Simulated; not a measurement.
## Fe in P-1, not its usual structure: parallel and opposed starts: cost of one run

PBEsol; plane-wave spin-polarised DFT, collinear, default PAW files, self-consistent single point. The cell holds 4 atoms.

This is not the structure that Fe takes at ambient pressure and room temperature (bcc); it is a model or a phase of other conditions.

This order needs a doubled cell of 4 atoms.

File input.yaml:

```yaml
crystal:
  lattice:
    - [4.8307469872, 0.0, 0.0]
    - [3.6166295551, 2.3586740141, 0.0]
    - [2.4226311935, -0.0001609533, 4.2730867543]
  atoms:
    - { symbol: Fe, position: [0.671244195, 0.77051534, 0.7500009], spin: 2.8 }
    - { symbol: Fe, position: [0.171244195, 0.77051534, 0.7500009], spin: -2.8 }
    - { symbol: Fe, position: [0.82875581, 0.22948466, 0.24999909], spin: 2.8 }
    - { symbol: Fe, position: [0.32875581, 0.22948466, 0.24999909], spin: -2.8 }
magnetization:
  spin_polarized: true
kpoints:
  mp_grid: { grid: [13, 14, 8] }
hamiltonian:
  xc: pbesol
scf:
  occupations: { method: fermi_dirac, width: 0.1 }
  lower_state_search: "off"
checkpoint:
  write: ground.run
  compress: false
  write_wavefunctions: false
  write_every: 100000
```

On the command line:

```sh
$ dft run input.yaml --threads 4 --pin off --max-ram 8192MiB --backend cpu --events-out ev --progress --plain --runs-dir out
```

The cutoff in use is 420 eV. For reference, a run of the same kind (4 atoms, 452 k-points, 46 bands, 945 plane waves and two spins; 15 SCF cycles) took 22 s and 1.2 GiB on the same hardware.

**Question.** How long does this run take on 4 threads of Arm Neoverse V1, shared host, and how much memory does it need?

A cutoff of 420 eV is a sphere of radius 10.5 Å⁻¹, so a cell of 49 Å³ holds about V·G³/6π² = 952 plane waves. Symmetry cuts the 13×14×8 mesh from 1456 to 730 points. The run has 730 k-points, 46 bands, 951 plane waves and two spins. Taking the work of a cycle as k-points × spins × bands × plane waves, that is 1.6 times the reference, or 35 s at the reference's 15 cycles. The run needed 17 SCF cycles, which makes it about 40 s. One copy of the wavefunctions takes 0.95 GiB at 16 bytes a coefficient, against 0.59 GiB in the reference; grids, projectors and work arrays come on top. Measured: about 43 s, with a peak of 1.8 GiB. The estimate holds within 25 %.

[Logs and program files are shortened in this print: banners, set-up blocks, solver, clock and traceback lines can be left out without a mark of their own.]

[Logs are printed without paths, hosts, clocks, repeated set-up lines and the standing remarks that a program may print on its own settings, such as how far it seeks lower states.]

[Hosts, paths, dates, database ids (printed as entryN), source tags and the programs' standing remarks are cut or masked in the printed files.]

[Where a cell is said to come from a database of computed structures, the database is the Materials Project.]
